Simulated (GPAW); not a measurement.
An input for GPAW 26.7.0 (WS2 (Tungstenite)):

```python
import json
import numpy as np
from gpaw.mpi import world
from gpaw.response.g0w0 import G0W0

gw = G0W0('full.gpw',
    filename='gw',
    kpts=[0, 8],
    bands=(24, 28),
    ecut=np.float64(132.667),
    integrate_gamma='WS',
    ppa=True,
    ecut_extrapolation=True)
gw.calculate()
res = {mode: {k: v for k, v in r.items() if k != 'sigma_eskwn'}
       for mode, r in gw.all_results.items()}

if world.rank == 0:
    with open('result.json', 'w') as f:
        json.dump(res, f, default=lambda x: x.tolist())
```

The database entry behind the starting cell differs from later determinations by our own check (an axis about 1.4 % long against later determinations), so it need not match the best structure at ambient conditions.

```sh
mpirun -n 4 gpaw python run.py
```

The stored states that it reads are on a 6×6×2 mesh. The structure is hexagonal, space group P6_3/mmc (No. 194). The conventional cell has a = 3.180 Å, b = 3.180 Å, c = 12.125 Å, α = 90.00°, β = 90.00°, γ = 120.00°. Nearest to W lie 6 S at 2.38 Å. Nearest to S lie 3 W at 2.38 Å. Farther neighbours and most contacts between anions are not listed.

**Question.** How long will it take on 4 MPI ranks of Arm Neoverse V1, shared host, and how much memory?

It took 13 min; on shared hardware allow 6.6 min to 26 min. Peak host memory was 1.9 GiB.

The screening grows as filled bands × empty bands × pairs of k points, times the square of the screening basis for the matrix.

[Paths, hosts, dates, memory and timing lines, banners, echoed tables and standing remarks are left out of the program output.]

[Logs are printed without paths, hosts, clocks, repeated set-up lines and the standing remarks that a program may print on its own settings, such as how far it seeks lower states.]

[Runs of the session that timed out or met a known fault of the program may be left out.]

[Hosts, paths, dates, database ids (printed as entryN), source tags and the programs' standing remarks are cut or masked in the printed files.]
